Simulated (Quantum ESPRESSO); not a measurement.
# InNi2SbO6: which magnetic order is lowest, part 2 of 3

Aim: find out which collinear order of InNi2SbO6 costs least.

Quantum ESPRESSO 7.5; PBE with U = 6 eV on Ni d (ortho-atomic projectors); plane waves with GBRV 1.5 PBE potentials, no spin-orbit coupling.

So far, absolute magnetization (μB): step 2 (run 1, typed as ferro ++) 4.07.

## 3. Run 2 (antiferro +−)

The input, pw.in:

```
&CONTROL
  calculation = 'scf'
  prefix = 'pwscf'
  outdir = './tmp'
  pseudo_dir = './pseudo'
  disk_io = 'nowf'
  tprnfor = .true.
  tstress = .true.
/
&SYSTEM
  ibrav = 0
  celldm(1) = 8
  nat = 10
  ntyp = 5
  ecutwfc = 40
  ecutrho = 280
  nbnd = 64
  occupations = 'smearing'
  smearing = 'fd'
  degauss = 0.00734986
  nspin = 2
  starting_magnetization(1) = 0
  starting_magnetization(2) = 0.1111
  starting_magnetization(3) = -0.1111
  starting_magnetization(4) = 0
  starting_magnetization(5) = 0
/
&ELECTRONS
  conv_thr = 2d-08
  electron_maxstep = 150
  mixing_beta = 0.3
/
ATOMIC_SPECIES
In    114.8180 in_pbe_v1.4.uspp.F.UPF
Ni1    58.6934 ni_pbe_v1.4.uspp.F.UPF
Ni2    58.6934 ni_pbe_v1.4.uspp.F.UPF
Sb    121.7600 sb_pbe_v1.4.uspp.F.UPF
O      15.9990 o_pbe_v1.2.uspp.F.UPF
CELL_PARAMETERS alat
   0.6243546544384    0.3604713278128    1.1212377622045
  -0.6243546544384    0.3604713278128    1.1212377622045
   0.0000000000000   -0.7209426556257    1.1212377622045
ATOMIC_POSITIONS crystal
In      0.2056830000    0.2056830000    0.2056830000
Ni1     0.9983680000    0.9983680000    0.9983680000
Ni2     0.4931743300    0.4931743300    0.4931743300
Sb      0.6959510000    0.6959510000    0.6959510000
O       0.7864580000    0.0838620000    0.4128670000
O       0.0838620000    0.4128670000    0.7864580000
O       0.4128670000    0.7864580000    0.0838620000
O       0.3021400000    0.8828500000    0.6150450000
O       0.8828500000    0.6150450000    0.3021400000
O       0.6150450000    0.3021400000    0.8828500000
K_POINTS automatic
6 6 6 0 0 0
HUBBARD {ortho-atomic}
U Ni1-3d 6.0000
U Ni2-3d 6.0000
```

Run with:

```bash
> OMP_NUM_THREADS=1 mpirun -n 4 pw.x -nk 4 -in pw.in > pw.out
```

Output:

```text
[banner, memory and clock lines left out]
Program PWSCF v.7.5 starts

     Message from routine setup:
     using ibrav=0 with symmetry is DISCOURAGED, use correct ibrav instead

     bravais-lattice index     =            0
     lattice parameter (alat)  =       8.0000  a.u.
     unit-cell volume          =     775.2129 (a.u.)^3
     number of atoms/cell      =           10
     number of atomic types    =            5
     number of electrons       =       100.00
     number of Kohn-Sham states=           64
     kinetic-energy cutoff     =      40.0000  Ry
     charge density cutoff     =     280.0000  Ry
     scf convergence threshold =      2.0E-08
     mixing beta               =       0.3000
     number of iterations used =            8  plain     mixing
     Exchange-correlation= SLA  PW   PBE  PBE
                           (   1   4   3   4   0   0   0)
     Hubbard projectors: ortho-atomic
     Hubbard parameters of DFT+U (Dudarev formulation) in eV:
     U(Ni1-3d) =  6.0000
     U(Ni2-3d) =  6.0000

     Internal variables: lda_plus_u =T, lda_plus_u_kind = 0

     Internal variables: orbital_resolved =F, hub_pot_fix =F, apply_U = F

     celldm(1)=   8.000000  celldm(2)=   0.000000  celldm(3)=   0.000000
     celldm(4)=   0.000000  celldm(5)=   0.000000  celldm(6)=   0.000000

     crystal axes: (cart. coord. in units of alat)
               a(1) = (   0.624355   0.360471   1.121238 )
               a(2) = (  -0.624355   0.360471   1.121238 )
               a(3) = (   0.000000  -0.720943   1.121238 )

     reciprocal axes: (cart. coord. in units 2 pi/alat)
               b(1) = (  0.800827  0.462358  0.297290 )
               b(2) = ( -0.800827  0.462358  0.297290 )
               b(3) = (  0.000000 -0.924715  0.297290 )

     PseudoPot. # 1 for In read from file:
     in_pbe_v1.4.uspp.F.UPF
     Pseudo is Ultrasoft + core correction, Zval = 13.0

     PseudoPot. # 2 for Ni read from file:
     ni_pbe_v1.4.uspp.F.UPF
     Pseudo is Ultrasoft + core correction, Zval = 18.0

     PseudoPot. # 3 for Ni read from file:
     ni_pbe_v1.4.uspp.F.UPF
     Pseudo is Ultrasoft + core correction, Zval = 18.0

     PseudoPot. # 4 for Sb read from file:
     sb_pbe_v1.4.uspp.F.UPF
     Pseudo is Ultrasoft + core correction, Zval = 15.0

     PseudoPot. # 5 for O  read from file:
     o_pbe_v1.2.uspp.F.UPF
     Pseudo is Ultrasoft + core correction, Zval =  6.0

     atomic species   valence    mass     pseudopotential
     In               13.00   114.81800     In( 1.00)
     Ni1              18.00    58.69340     Ni( 1.00)
     Ni2              18.00    58.69340     Ni( 1.00)
     Sb               15.00   121.76000     Sb( 1.00)
     O                 6.00    15.99900     O ( 1.00)

     Starting magnetic structure
     atomic species   magnetization
     In              0.000
     Ni1             0.111
     Ni2            -0.111
     Sb              0.000
     O               0.000

      3 Sym. Ops. (no inversion) found

   Cartesian axes

     site n.     atom                  positions (alat units)
         1        In     tau(   1) = (  -0.0000000  -0.0000000   0.6918586  )
         2        Ni1    tau(   2) = (  -0.0000000  -0.0000000   3.3582237  )
         3        Ni2    tau(   3) = (  -0.0000000  -0.0000000   1.6588970  )
         4        Sb     tau(   4) = (   0.0000000  -0.0000000   2.3409796  )
         5        O      tau(   5) = (   0.4386691   0.0160720   1.4387577  )
         6        O      tau(   6) = (  -0.2054158  -0.3879346   1.4387577  )
         7        O      tau(   7) = (  -0.2332533   0.3718626   1.4387577  )
         8        O      tau(   8) = (  -0.3625690  -0.0162573   2.0182672  )
         9        O      tau(   9) = (   0.1672053   0.3221226   2.0182672  )
        10        O      tau(  10) = (   0.1953637  -0.3058653   2.0182672  )

     number of k points=    40  Fermi-Dirac smearing, width (Ry)=  0.0073
                       cart. coord. in units 2pi/alat
        k(    1) = (   0.0000000   0.0000000   0.0000000), wk =   0.0046296
        k(    2) = (   0.0000000  -0.1541192   0.0495484), wk =   0.0277778
        k(    3) = (   0.0000000  -0.3082384   0.0990968), wk =   0.0277778
        k(    4) = (   0.0000000   0.4623576  -0.1486452), wk =   0.0138889
        k(    5) = (  -0.1334711  -0.0770596   0.0990968), wk =   0.0277778
        [... 35 further k-points ...]

     Dense  grid:    61349 G-vectors     FFT dimensions: (  60,  60,  60)

     Smooth grid:    26491 G-vectors     FFT dimensions: (  45,  45,  45)

     Check: negative core charge=   -0.000007
     Generating pointlists ...
     new r_m :   0.2073 (alat units)  1.6584 (a.u.) for type    1
     new r_m :   0.1999 (alat units)  1.5992 (a.u.) for type    2
     new r_m :   0.2026 (alat units)  1.6205 (a.u.) for type    3
     new r_m :   0.1953 (alat units)  1.5627 (a.u.) for type    4
     new r_m :   0.1953 (alat units)  1.5627 (a.u.) for type    5

     Initial potential from superposition of free atoms

     starting charge      93.5000, renormalised to     100.0000

     STARTING HUBBARD OCCUPATIONS:

     =================== HUBBARD OCCUPATIONS ===================
     ------------------------ ATOM    2 ------------------------
     Tr[ns(  2)] (up, down, total) =   5.00000  3.00000  8.00000
     Atomic magnetic moment for atom   2 =   2.00000
     [... lines left out ...]
     ------------------------ ATOM    3 ------------------------
     Tr[ns(  3)] (up, down, total) =   3.00000  5.00000  8.00000
     Atomic magnetic moment for atom   3 =  -2.00000
     [... lines left out ...]
     Number of occupied Hubbard levels =   16.0000

     Atomic wfc used for Hubbard projectors are orthogonalized

     Starting wfcs are   68 randomized atomic wfcs

     Self-consistent Calculation

     iteration #  1     ecut=    40.00 Ry     beta= 0.30
     Davidson diagonalization with overlap
     ethr =  1.00E-02,  avg # of iterations =  3.5

     =================== HUBBARD OCCUPATIONS ===================
     ------------------------ ATOM    2 ------------------------
     Tr[ns(  2)] (up, down, total) =   2.63544  0.26418  2.89962
     Atomic magnetic moment for atom   2 =   2.37126
     [... lines left out ...]
     ------------------------ ATOM    3 ------------------------
     Tr[ns(  3)] (up, down, total) =   0.27609  2.97098  3.24707
     Atomic magnetic moment for atom   3 =  -2.69490
     [... lines left out ...]
     Number of occupied Hubbard levels =    6.1467

     total energy              =   -1176.45227269 Ry
     estimated scf accuracy    <      64.64524886 Ry

     total magnetization       =    -0.34 Bohr mag/cell
     absolute magnetization    =     5.71 Bohr mag/cell

     iteration #  2     ecut=    40.00 Ry     beta= 0.30
     Davidson diagonalization with overlap
     ethr =  1.00E-02,  avg # of iterations =  3.0

     total energy              =   -1196.41709742 Ry
     estimated scf accuracy    <      38.83290645 Ry

     total magnetization       =     0.00 Bohr mag/cell
     absolute magnetization    =     0.37 Bohr mag/cell

     [... further iterations left out ...]

     iteration # 23     ecut=    40.00 Ry     beta= 0.30
     Davidson diagonalization with overlap
     ethr =  2.94E-11,  avg # of iterations =  1.0

     total energy              =   -1198.55030776 Ry
     estimated scf accuracy    <       0.00000002 Ry

     total magnetization       =    -0.00 Bohr mag/cell
     absolute magnetization    =     3.83 Bohr mag/cell

     iteration # 24     ecut=    40.00 Ry     beta= 0.30
     Davidson diagonalization with overlap
     ethr =  2.13E-11,  avg # of iterations =  2.0

     Magnetic moment per site  (integrated on atomic sphere of radius R)
     atom   1 (R=0.207)  charge=  9.3123  magn=  0.0010
     atom   2 (R=0.200)  charge= 15.5160  magn=  1.6990
     atom   3 (R=0.203)  charge= 15.5609  magn= -1.7082
     atom   4 (R=0.195)  charge= 10.0948  magn= -0.0011
     atom   5 (R=0.195)  charge=  5.5028  magn=  0.0057
     atom   6 (R=0.195)  charge=  5.5028  magn=  0.0057
     atom   7 (R=0.195)  charge=  5.5028  magn=  0.0057
     atom   8 (R=0.195)  charge=  5.5214  magn= -0.0036
     atom   9 (R=0.195)  charge=  5.5214  magn= -0.0036
     atom  10 (R=0.195)  charge=  5.5214  magn= -0.0036

     End of self-consistent calculation

     =================== HUBBARD OCCUPATIONS ===================
     ------------------------ ATOM    2 ------------------------
     Tr[ns(  2)] (up, down, total) =   4.97607  3.24224  8.21830
     Atomic magnetic moment for atom   2 =   1.73383
     [... lines left out ...]
     ------------------------ ATOM    3 ------------------------
     Tr[ns(  3)] (up, down, total) =   3.23395  4.97719  8.21114
     Atomic magnetic moment for atom   3 =  -1.74323
     [... lines left out ...]
     Number of occupied Hubbard levels =   16.4294

     [... lines left out ...]
     the Fermi energy is    10.5302 ev

!    total energy              =   -1198.55030788 Ry
     estimated scf accuracy    <       0.00000001 Ry
     smearing contrib. (-TS)   =      -0.00000595 Ry
     internal energy E=F+TS    =   -1198.55030193 Ry

     The total energy is F=E-TS. E is the sum of the following terms:
     one-electron contribution =    -672.21730404 Ry
     hartree contribution      =     400.37201813 Ry
     xc contribution           =    -197.23604869 Ry
     ewald contribution        =    -729.59168876 Ry
     Hubbard energy            =       0.12272143 Ry

     total magnetization       =    -0.00 Bohr mag/cell
     absolute magnetization    =     3.83 Bohr mag/cell

     convergence has been achieved in  24 iterations

     Forces acting on atoms (cartesian axes, Ry/au):

     atom    1 type  1   force =    -0.00000000    0.00000000    0.00199915
     atom    2 type  2   force =     0.00000000    0.00000000    0.00185054
     atom    3 type  3   force =     0.00000000   -0.00000000   -0.00130822
     atom    4 type  4   force =     0.00000000   -0.00000000    0.00611715
     atom    5 type  5   force =     0.00098106    0.00178099    0.00192687
     atom    6 type  5   force =     0.00105186   -0.00174011    0.00192687
     atom    7 type  5   force =    -0.00203291   -0.00004088    0.00192687
     atom    8 type  5   force =    -0.00496609    0.00483335   -0.00481308
     atom    9 type  5   force =     0.00666885    0.00188408   -0.00481308
     atom   10 type  5   force =    -0.00170276   -0.00671744   -0.00481308

     Total force =     0.016842     Total SCF correction =     0.000048

     Computing stress (Cartesian axis) and pressure

          total   stress  (Ry/bohr**3)                   (kbar)     P=        3.77
   0.00003150  -0.00000000   0.00000000            4.63       -0.00        0.00
   0.00000000   0.00003150   0.00000000            0.00        4.63        0.00
  -0.00000000   0.00000000   0.00001391           -0.00        0.00        2.05
```

Wall time 4.3 min (4 MPI ranks of Arm Neoverse V2, shared host); peak memory 1 GiB; 17 min of CPU time.

Spin moment in the atom's sphere by atom:

| atom | spin moment in the atom's sphere (μB) |
| --- | --- |
| In1 | 0.00 |
| Ni2 | 1.70 |
| Ni3 | -1.71 |
| Sb4 | 0.00 |
| O5 | 0.01 |
| O6 | 0.01 |
| O7 | 0.01 |
| O8 | 0.00 |
| O9 | 0.00 |
| O10 | 0.00 |

Read from the output:

```
smearing term TS       : 8.10e-5 eV
pressure               : 0.3771 GPa
magnetization          : 0 μB
absolute magnetization : 3.835 μB
final state            : antiferromagnetic
```

## 4. Run 3 (antiferro q=(0,1/2,1/2) +−−+)

The cell is doubled to 20 atoms to hold this order. The wavevector q is in fractions of the reciprocal vectors of the crystal's primitive cell, as the cells of these inputs are built from it; moments change sign between cells as cos(2π q·R).

The input, pw.in:

```
&CONTROL
  calculation = 'scf'
  prefix = 'pwscf'
  outdir = './tmp'
  pseudo_dir = './pseudo'
  disk_io = 'nowf'
  tprnfor = .true.
  tstress = .true.
/
&SYSTEM
  ibrav = 0
  celldm(1) = 8
  nat = 20
  ntyp = 5
  ecutwfc = 40
  ecutrho = 280
  nbnd = 125
  occupations = 'smearing'
  smearing = 'fd'
  degauss = 0.00734986
  nspin = 2
  starting_magnetization(1) = 0
  starting_magnetization(2) = 0.1111
  starting_magnetization(3) = -0.1111
  starting_magnetization(4) = 0
  starting_magnetization(5) = 0
/
&ELECTRONS
  conv_thr = 4d-08
  electron_maxstep = 150
  mixing_beta = 0.3
/
ATOMIC_SPECIES
In    114.8180 in_pbe_v1.4.uspp.F.UPF
Ni1    58.6934 ni_pbe_v1.4.uspp.F.UPF
Ni2    58.6934 ni_pbe_v1.4.uspp.F.UPF
Sb    121.7600 sb_pbe_v1.4.uspp.F.UPF
O      15.9990 o_pbe_v1.2.uspp.F.UPF
CELL_PARAMETERS alat
   0.6243546544384    0.3604713278128    1.1212377622045
  -1.2487093088767    0.7209426556257    2.2424755244090
  -0.6243546544384   -0.3604713278128    2.2424755244090
ATOMIC_POSITIONS crystal
In      0.2056830000    0.0000000000    0.2056830000
In      0.2056830000    0.5000000000    0.2056830000
Ni1     0.9983680000    0.0000000000    0.9983680000
Ni2     0.9983680000    0.5000000000    0.9983680000
Ni2     0.4931743300    0.0000000000    0.4931743300
Ni1     0.4931743300    0.5000000000    0.4931743300
Sb      0.6959510000    0.0000000000    0.6959510000
Sb      0.6959510000    0.5000000000    0.6959510000
O       0.7864580000    0.8354975000    0.4128670000
O       0.7864580000    0.3354975000    0.4128670000
O       0.0838620000    0.8132045000    0.7864580000
O       0.0838620000    0.3132045000    0.7864580000
O       0.4128670000    0.3512980000    0.0838620000
O       0.4128670000    0.8512980000    0.0838620000
O       0.3021400000    0.1339025000    0.6150450000
O       0.3021400000    0.6339025000    0.6150450000
O       0.8828500000    0.1564525000    0.3021400000
O       0.8828500000    0.6564525000    0.3021400000
O       0.6150450000    0.7096450000    0.8828500000
O       0.6150450000    0.2096450000    0.8828500000
K_POINTS automatic
6 3 6 0 0 0
HUBBARD {ortho-atomic}
U Ni1-3d 6.0000
U Ni2-3d 6.0000
```

Output:

```text
     [... lines left out ...]
Program PWSCF v.7.5 starts
     [... lines left out ...]
     number of atoms/cell      =           20
     [... lines left out ...]
     number of electrons       =       200.00
     number of Kohn-Sham states=          125
     kinetic-energy cutoff     =      40.0000  Ry
     charge density cutoff     =     280.0000  Ry
     scf convergence threshold =      4.0E-08
     [... lines left out ...]
     No symmetry found
     [... lines left out ...]
     number of k points=    56  Fermi-Dirac smearing, width (Ry)=  0.0073
     [... lines left out ...]
     iteration # 26     ecut=    40.00 Ry     beta= 0.30
     [... lines left out ...]
     Magnetic moment per site  (integrated on atomic sphere of radius R)
     atom   1 (R=0.207)  charge=  9.3124  magn= -0.0003
     atom   2 (R=0.207)  charge=  9.3124  magn=  0.0003
     atom   3 (R=0.200)  charge= 15.5138  magn=  1.7099
     atom   4 (R=0.200)  charge= 15.5138  magn= -1.7099
     atom   5 (R=0.200)  charge= 15.4998  magn= -1.7131
     atom   6 (R=0.200)  charge= 15.4998  magn=  1.7131
     atom   7 (R=0.195)  charge= 10.0944  magn=  0.0008
     atom   8 (R=0.195)  charge= 10.0944  magn= -0.0008
     atom   9 (R=0.195)  charge=  5.5028  magn=  0.0078
     atom  10 (R=0.195)  charge=  5.5028  magn= -0.0078
     atom  11 (R=0.195)  charge=  5.5035  magn= -0.0610
     atom  12 (R=0.195)  charge=  5.5035  magn=  0.0610
     atom  13 (R=0.195)  charge=  5.5031  magn= -0.0589
     atom  14 (R=0.195)  charge=  5.5031  magn=  0.0589
     atom  15 (R=0.195)  charge=  5.5219  magn= -0.0046
     atom  16 (R=0.195)  charge=  5.5219  magn=  0.0046
     atom  17 (R=0.195)  charge=  5.5225  magn= -0.0641
     atom  18 (R=0.195)  charge=  5.5225  magn=  0.0641
     atom  19 (R=0.195)  charge=  5.5224  magn= -0.0712
     atom  20 (R=0.195)  charge=  5.5224  magn=  0.0712
     [... lines left out ...]
     Tr[ns(  3)] (up, down, total) =   4.97802  3.23575  8.21377
     [... lines left out ...]
     Tr[ns(  4)] (up, down, total) =   3.23575  4.97802  8.21377
     [... lines left out ...]
     Tr[ns(  5)] (up, down, total) =   3.22733  4.97864  8.20598
     [... lines left out ...]
     Tr[ns(  6)] (up, down, total) =   4.97864  3.22734  8.20598
     [... lines left out ...]
     the Fermi energy is    10.6065 ev
!    total energy              =   -2397.09677832 Ry
     estimated scf accuracy    <       0.00000002 Ry
     smearing contrib. (-TS)   =      -0.00002145 Ry
     [... lines left out ...]
     total magnetization       =     0.00 Bohr mag/cell
     absolute magnetization    =     7.94 Bohr mag/cell
     convergence has been achieved in  26 iterations
     [... lines left out ...]
     Total force =     0.024897     Total SCF correction =     0.000168
     [... lines left out ...]
```

The job ended after 43 min (4 MPI ranks; peak memory 3 GiB).

The run was cut off at the time limit after its SCF loop had closed; no result of it is taken.

(Continued in part 3 of 3.)

[Logs and program files are shortened in this print: banners, set-up blocks, solver, clock and traceback lines can be left out without a mark of their own.]

[Logs are printed without paths, hosts, clocks, repeated set-up lines and the standing remarks that a program may print on its own settings, such as how far it seeks lower states.]

[Hosts, paths, dates, database ids (printed as entryN), source tags and the programs' standing remarks are cut or masked in the printed files.]

[Where a cell is said to come from a database of computed structures, the database is the Materials Project.]
